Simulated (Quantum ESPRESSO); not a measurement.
## InP (F-43m): zone-centre phonons

Aim: the zone-centre modes of InP (F-43m).

Main program and level: Quantum ESPRESSO 7.5; DFT LDA, scalar-relativistic, plane waves, PseudoDojo norm-conserving pseudopotentials.

**Measured values to reproduce.**

For InP, zinc blende (bulk InP reference crystal), “Universal growth of ultra-thin III–V semiconductor single crystals” (2020, pmc:7414113) gives, by Raman, 532 nm excitation: Raman mode (TO, bulk) 306 cm⁻¹ [bulk reference spectrum shown in the supplement; assignment to TO implied by order].

The database entry behind the starting cell differs from later determinations by our own check (0.1 to 0.3 % short, probably kX units), so it need not match the best structure at ambient conditions.

## (1) Starting point

It takes space group F-43m (No. 216, cubic). Conventional cell: a = 5.861 Å, b = 5.861 Å, c = 5.861 Å, α = 90.00°, β = 90.00°, γ = 90.00°. In has 4 P at 2.54 Å nearest. P has 4 In at 2.54 Å nearest. Farther neighbours are not listed.

Coordinates:

```cif
data_structure
_symmetry_space_group_name_H-M 'F-43m'
_symmetry_Int_Tables_number 216
_cell_length_a 5.8610
_cell_length_b 5.8610
_cell_length_c 5.8610
_cell_angle_alpha 90.000
_cell_angle_beta 90.000
_cell_angle_gamma 90.000
_cell_volume 201.33
loop_
_atom_site_label
_atom_site_type_symbol
_atom_site_symmetry_multiplicity
_atom_site_Wyckoff_symbol
_atom_site_fract_x
_atom_site_fract_y
_atom_site_fract_z
_atom_site_occupancy
In1 In 4 a 0.00000 0.00000 0.00000 1
P1 P 4 d 0.25000 0.25000 0.75000 1
```

## (2) A first look

Before anything dear is run, a loose run with smearing shows whether this is a metal and how far the cell is from rest.

probe.in reads:

```
&CONTROL
  calculation = 'scf'
  prefix      = 'x'
  outdir      = './tmp'
  pseudo_dir  = './pseudo'
  tprnfor     = .true.
  tstress     = .true.
  verbosity   = 'high'
/
&SYSTEM
  ibrav       = 2
  celldm(1)   = 11.07568482
  nat         = 2
  ntyp        = 2
  ecutwfc     = 77.0
  occupations = 'smearing'
  smearing    = 'gaussian'
  degauss     = 0.01
/
&ELECTRONS
  conv_thr         = 1.0d-07
  mixing_beta      = 0.7
  electron_maxstep = 100
/
ATOMIC_SPECIES
 In    114.8180  In.upf
 P      30.9738  P.upf
ATOMIC_POSITIONS crystal
 In     0.000000000   0.000000000   0.000000000
 P      0.250000000   0.250000000   0.250000000
K_POINTS automatic
 6 6 6 0 0 0
```

Started as:

```console
$ OMP_NUM_THREADS=1 mpirun -n 8 pw.x -nk 8 -in probe.in > probe.out
```

The log of the run:

```text
[banners, grids, parts of the stress and lines that vanish by symmetry left out]
Program PWSCF v.7.5
     bravais-lattice index     =            2
     lattice parameter (alat)  =      11.0757  a.u.
[...]
kinetic-energy cutoff     =      77.0000  Ry
     charge density cutoff     =     308.0000  Ry
     scf convergence threshold =      1.0E-07
[...]
Exchange-correlation= SLA  PW   NOGX NOGC
                           (   1   4   0   0   0   0   0)
[...]
24 Sym. Ops. (no inversion) found
[...]
(     0          1          0      )
                  (     0          0          1      )
[...]
(  0.0000000  1.0000000  0.0000000 )
                  (  0.0000000  0.0000000  1.0000000 )
[...]
(     1          0         -1      )
                  (     0          0         -1      )
[...]
(  0.0000000  1.0000000  0.0000000 )
[...]
(    -1          0          1      )
                  (    -1          0          0      )
[...]
(  0.0000000  0.0000000  1.0000000 )
                  (  0.0000000 -1.0000000  0.0000000 )
[...]
number of k points=    16  Gaussian smearing, width (Ry)=  0.0100
[...]
End of self-consistent calculation
[...]
the Fermi energy is     7.1494 ev
!    total energy              =    -146.43744945 Ry
[...]
convergence has been achieved in   6 iterations
[...]
atom    1 type  1   force =     0.00000000    0.00000000    0.00000000
     atom    2 type  2   force =     0.00000000    0.00000000    0.00000000
[...]
Total force =     0.000000     Total SCF correction =     0.000000
[...]
total   stress  (Ry/bohr**3)                   (kbar)     P=      -13.92
[...]
XML data file, charge density, pseudopotentials, collected wavefunctions

   JOB DONE.
```

Wall time 2.5 s (8 MPI ranks of Arm Neoverse V1, shared host).

Numbers from this step:

```
volume per atom   : 25.17 Å³
pressure          : -1.392 GPa
gap on the k-mesh : 0.4830 eV
```

A gap of 0.48 eV opens on this mesh, so the crystal is taken as an insulator; the start stands at -1.4 GPa.

## (3) Relaxation

The relaxation runs at a cutoff a fifth above that of the response, since stress converges more slowly with the basis than frequencies do. Forces and stress are brought to rest with tight thresholds.

relax.in reads:

```
&CONTROL
  calculation   = 'vc-relax'
  prefix        = 'x'
  outdir        = './tmp'
  pseudo_dir    = './pseudo'
  tprnfor       = .true.
  tstress       = .true.
  forc_conv_thr = 2.0d-05
  etot_conv_thr = 1.0d-07
  nstep         = 40
/
&SYSTEM
  ibrav       = 2
  celldm(1)   = 11.07568482
  nat         = 2
  ntyp        = 2
  ecutwfc     = 92
  occupations = 'fixed'
  nbnd        = 11
/
&ELECTRONS
  conv_thr         = 1.0d-11
  mixing_beta      = 0.7
  electron_maxstep = 100
/
&IONS
/
&CELL
  press_conv_thr = 0.2
/
ATOMIC_SPECIES
 In    114.8180  In.upf
 P      30.9738  P.upf
ATOMIC_POSITIONS crystal
 In     0.000000000   0.000000000   0.000000000
 P      0.250000000   0.250000000   0.250000000
K_POINTS automatic
 10 10 10 0 0 0
```

Started as:

```console
$ OMP_NUM_THREADS=1 mpirun -n 8 pw.x -nk 8 -in relax.in > relax.out
```

The log of the run:

```text
[banners, grids, parts of the stress and lines that vanish by symmetry left out]
[banner, memory and clock lines left out]
Program PWSCF v.7.5

[...]
kinetic-energy cutoff     =      92.0000  Ry
     charge density cutoff     =     368.0000  Ry
     scf convergence threshold =      1.0E-11
[...]
energy convergence thresh.=      1.0E-07
     force convergence thresh. =      2.0E-05
     press convergence thresh. =      2.0E-01
     Exchange-correlation= SLA  PW   NOGX NOGC
                           (   1   4   0   0   0   0   0)
[...]
24 Sym. Ops. (no inversion) found
[...]
number of k points=    47
[...]
End of self-consistent calculation
[...]
highest occupied, lowest unoccupied level (ev):     6.8814    7.3682
!    total energy              =    -146.43855060 Ry
[...]
convergence has been achieved in  11 iterations
[...]
atom    1 type  1   force =     0.00000000    0.00000000    0.00000000
     atom    2 type  2   force =     0.00000000    0.00000000    0.00000000
     Total force =     0.000000     Total SCF correction =     0.000000
[...]
total   stress  (Ry/bohr**3)                   (kbar)     P=      -13.42
[...]
number of bfgs steps    =   0
[...]
CELL_PARAMETERS (alat= 11.07568482)
[...]
ATOMIC_POSITIONS (crystal)
In               0.0000000000        0.0000000000        0.0000000000
P                0.2500000000        0.2500000000        0.2500000000
[...]
New effective cutoffs (rho, wfc):  368.56   92.42
[...]
End of self-consistent calculation
[...]
highest occupied, lowest unoccupied level (ev):     6.9697    7.4940
!    total energy              =    -146.43872661 Ry
[...]
convergence has been achieved in   5 iterations
[...]
atom    1 type  1   force =     0.00000000    0.00000000    0.00000000
     atom    2 type  2   force =    -0.00000000    0.00000000   -0.00000000
     Total force =     0.000000     Total SCF correction =     0.000000
[...]
total   stress  (Ry/bohr**3)                   (kbar)     P=       -8.89
[...]
number of bfgs steps    =   1
[...]
CELL_PARAMETERS (alat= 11.07568482)
[...]
ATOMIC_POSITIONS (crystal)
In              -0.0000000000        0.0000000000       -0.0000000000
P                0.2500000000        0.2500000000        0.2500000000
[...]
New effective cutoffs (rho, wfc):  371.10   93.06
[...]
End of self-consistent calculation
[...]
highest occupied, lowest unoccupied level (ev):     7.1038    7.6845
!    total energy              =    -146.43885330 Ry
[...]
convergence has been achieved in   8 iterations
[...]
atom    1 type  1   force =     0.00000000    0.00000000    0.00000000
     atom    2 type  2   force =    -0.00000000   -0.00000000    0.00000000
     Total force =     0.000000     Total SCF correction =     0.000000
[...]
total   stress  (Ry/bohr**3)                   (kbar)     P=       -1.82
[...]
number of bfgs steps    =   2
[...]
CELL_PARAMETERS (alat= 11.07568482)
[...]
ATOMIC_POSITIONS (crystal)
[...]
New effective cutoffs (rho, wfc):  371.75   93.22
[...]
End of self-consistent calculation
[...]
highest occupied, lowest unoccupied level (ev):     7.1382    7.7334
!    total energy              =    -146.43885859 Ry
[...]
convergence has been achieved in   7 iterations
[...]
atom    1 type  1   force =     0.00000000    0.00000000    0.00000000
     atom    2 type  2   force =    -0.00000000   -0.00000000   -0.00000000
     Total force =     0.000000     Total SCF correction =     0.000000
[...]
total   stress  (Ry/bohr**3)                   (kbar)     P=        0.04
[...]
number of bfgs steps    =   3
[...]
small trust_radius: resetting bfgs history
[...]
CELL_PARAMETERS (alat= 11.07568482)
[...]
ATOMIC_POSITIONS (crystal)
[...]
New effective cutoffs (rho, wfc):  371.74   93.22
[...]
End of self-consistent calculation
[...]
highest occupied, lowest unoccupied level (ev):     7.1380    7.7329
!    total energy              =    -146.43885859 Ry
[...]
convergence has been achieved in   3 iterations
[...]
atom    1 type  1   force =     0.00000000    0.00000000    0.00000000
     atom    2 type  2   force =     0.00000000    0.00000000   -0.00000000
     Total force =     0.000000     Total SCF correction =     0.000000
[...]
total   stress  (Ry/bohr**3)                   (kbar)     P=        0.03
[...]
bfgs converged in   5 scf cycles and   4 bfgs steps
[...]
End of BFGS Geometry Optimization
     Final enthalpy           =    -146.4388585874 Ry
     File ./tmp/x.bfgs deleted, as requested
[...]
CELL_PARAMETERS (alat= 11.07568482)
[...]
ATOMIC_POSITIONS (crystal)
In              -0.0000000000        0.0000000000       -0.0000000000
P                0.2500000000        0.2500000000        0.2500000000
[...]
Final scf calculation at the relaxed structure.
[...]
kinetic-energy cutoff     =      92.0000  Ry
     charge density cutoff     =     368.0000  Ry
     scf convergence threshold =      1.0E-13
[...]
press convergence thresh. =      2.0E-01
     Exchange-correlation= SLA  PW   NOGX NOGC
                           (   1   4   0   0   0   0   0)
[...]
24 Sym. Ops. (no inversion) found
[...]
number of k points=    47
[...]
c_bands:  1 eigenvalues not converged
     c_bands:  1 eigenvalues not converged
[...]
End of self-consistent calculation
[...]
highest occupied, lowest unoccupied level (ev):     7.1380    7.7329
!    total energy              =    -146.43885703 Ry
[...]
convergence has been achieved in  12 iterations
[...]
atom    1 type  1   force =    -0.00000000   -0.00000000    0.00000000
     atom    2 type  2   force =     0.00000000    0.00000000   -0.00000000
     Total force =     0.000000     Total SCF correction =     0.000000
[...]
total   stress  (Ry/bohr**3)                   (kbar)     P=        0.04
[...]
XML data file, charge density, pseudopotentials, collected wavefunctions
```

It took 33 s on 8 MPI ranks.

Relaxation path:

| step | energy less that of the first step (eV) | largest force (eV/Å) | pressure (GPa) | volume (Å³) |
| --- | --- | --- | --- | --- |
| 1 | 0.0000 | 0.0000 | -1.34 | 50.33 |
| 2 | -0.0024 | 0.0000 | -0.89 | 49.99 |
| 3 | -0.0041 | 0.0000 | -0.18 | 49.48 |
| 4 | -0.0042 | 0.0000 | 0.00 | 49.35 |
| 5 | -0.0042 | 0.0000 | 0.00 | 49.35 |
| 6 | -0.0042 | 0.0000 | 0.00 | 49.35 |

| conventional cell, symmetrised | before | after | change |
| --- | --- | --- | --- |
| a (Å) | 5.861 | 5.823 | -0.7 % |
| b (Å) | 5.861 | 5.823 | -0.7 % |
| c (Å) | 5.861 | 5.823 | -0.7 % |
| volume (Å³/atom) | 25.17 | 24.67 | -2.0 % |

Final coordinates:

```cif
data_structure
_symmetry_space_group_name_H-M 'P 1'
_symmetry_Int_Tables_number 1
_cell_length_a 4.1172
_cell_length_b 4.1172
_cell_length_c 4.1172
_cell_angle_alpha 60.000
_cell_angle_beta 60.000
_cell_angle_gamma 60.000
_cell_volume 49.35
loop_
_atom_site_label
_atom_site_type_symbol
_atom_site_fract_x
_atom_site_fract_y
_atom_site_fract_z
_atom_site_occupancy
In1 In 0.00000 0.00000 0.00000 1
P2 P 0.25000 0.25000 0.25000 1
```

The last row of the table of steps is pw.x's closing run on a basis chosen anew for the final cell, so its energy can jump.

Read from the output:

```
volume per atom   : 24.67 Å³
pressure          : 0.004 GPa
gap on the k-mesh : 0.5949 eV
```

The volume changes by -2.0 % from the cell with which this run began.

## (4) Self-consistent run for the response

Perturbation theory inherits every error of the wavefunctions, so the threshold is set near the limit of the arithmetic. With a gap, occupations are fixed, which also allows the response to an electric field.

scf.in reads:

```
&CONTROL
  calculation = 'scf'
  prefix      = 'x'
  outdir      = './tmp'
  pseudo_dir  = './pseudo'
  tprnfor     = .true.
  tstress     = .true.
/
&SYSTEM
  ibrav       = 2
  celldm(1)   = 11.0029994
  nat         = 2
  ntyp        = 2
  ecutwfc     = 77.0
  occupations = 'fixed'
  nbnd        = 11
/
&ELECTRONS
  conv_thr         = 1.0d-12
  mixing_beta      = 0.7
  electron_maxstep = 100
/
ATOMIC_SPECIES
 In    114.8180  In.upf
 P      30.9738  P.upf
ATOMIC_POSITIONS crystal
 In     0.000000000   0.000000000   0.000000000
 P      0.250000000   0.250000000   0.250000000
K_POINTS automatic
 12 12 12 0 0 0
```

Started as:

```console
$ OMP_NUM_THREADS=1 mpirun -n 8 pw.x -nk 8 -in scf.in > scf.out
```

The log of the run:

```text
[banners, grids, parts of the stress and lines that vanish by symmetry left out]
[banner, memory and clock lines left out]
Program PWSCF v.7.5

[...]
kinetic-energy cutoff     =      77.0000  Ry
     charge density cutoff     =     308.0000  Ry
     scf convergence threshold =      1.0E-12
[...]
Exchange-correlation= SLA  PW   NOGX NOGC
                           (   1   4   0   0   0   0   0)
[...]
24 Sym. Ops. (no inversion) found
[...]
number of k points=    72
[...]
End of self-consistent calculation
[...]
highest occupied, lowest unoccupied level (ev):     7.1376    7.7328
!    total energy              =    -146.43886520 Ry
[...]
convergence has been achieved in  10 iterations
[...]
atom    1 type  1   force =     0.00000000    0.00000000    0.00000000
     atom    2 type  2   force =    -0.00000000   -0.00000000    0.00000000
     Total force =     0.000000     Total SCF correction =     0.000000
[...]
total   stress  (Ry/bohr**3)                   (kbar)     P=        0.04
[...]
XML data file, charge density, pseudopotentials, collected wavefunctions
```

It took 10 s on 8 MPI ranks; 80 s of CPU time.

Read from the output:

```
gap on the k-mesh : 0.5952 eV
```

The cell stands at 0.004 GPa, close enough for phonons.

(Continued in part 2 of 2.)

[Host names and launcher messages were left out of these logs when they were recorded.]

[Logs are printed without paths, hosts, clocks, repeated set-up lines and the standing remarks that a program may print on its own settings, such as how far it seeks lower states.]

[Hosts, paths, dates, database ids (printed as entryN), source tags and the programs' standing remarks are cut or masked in the printed files.]
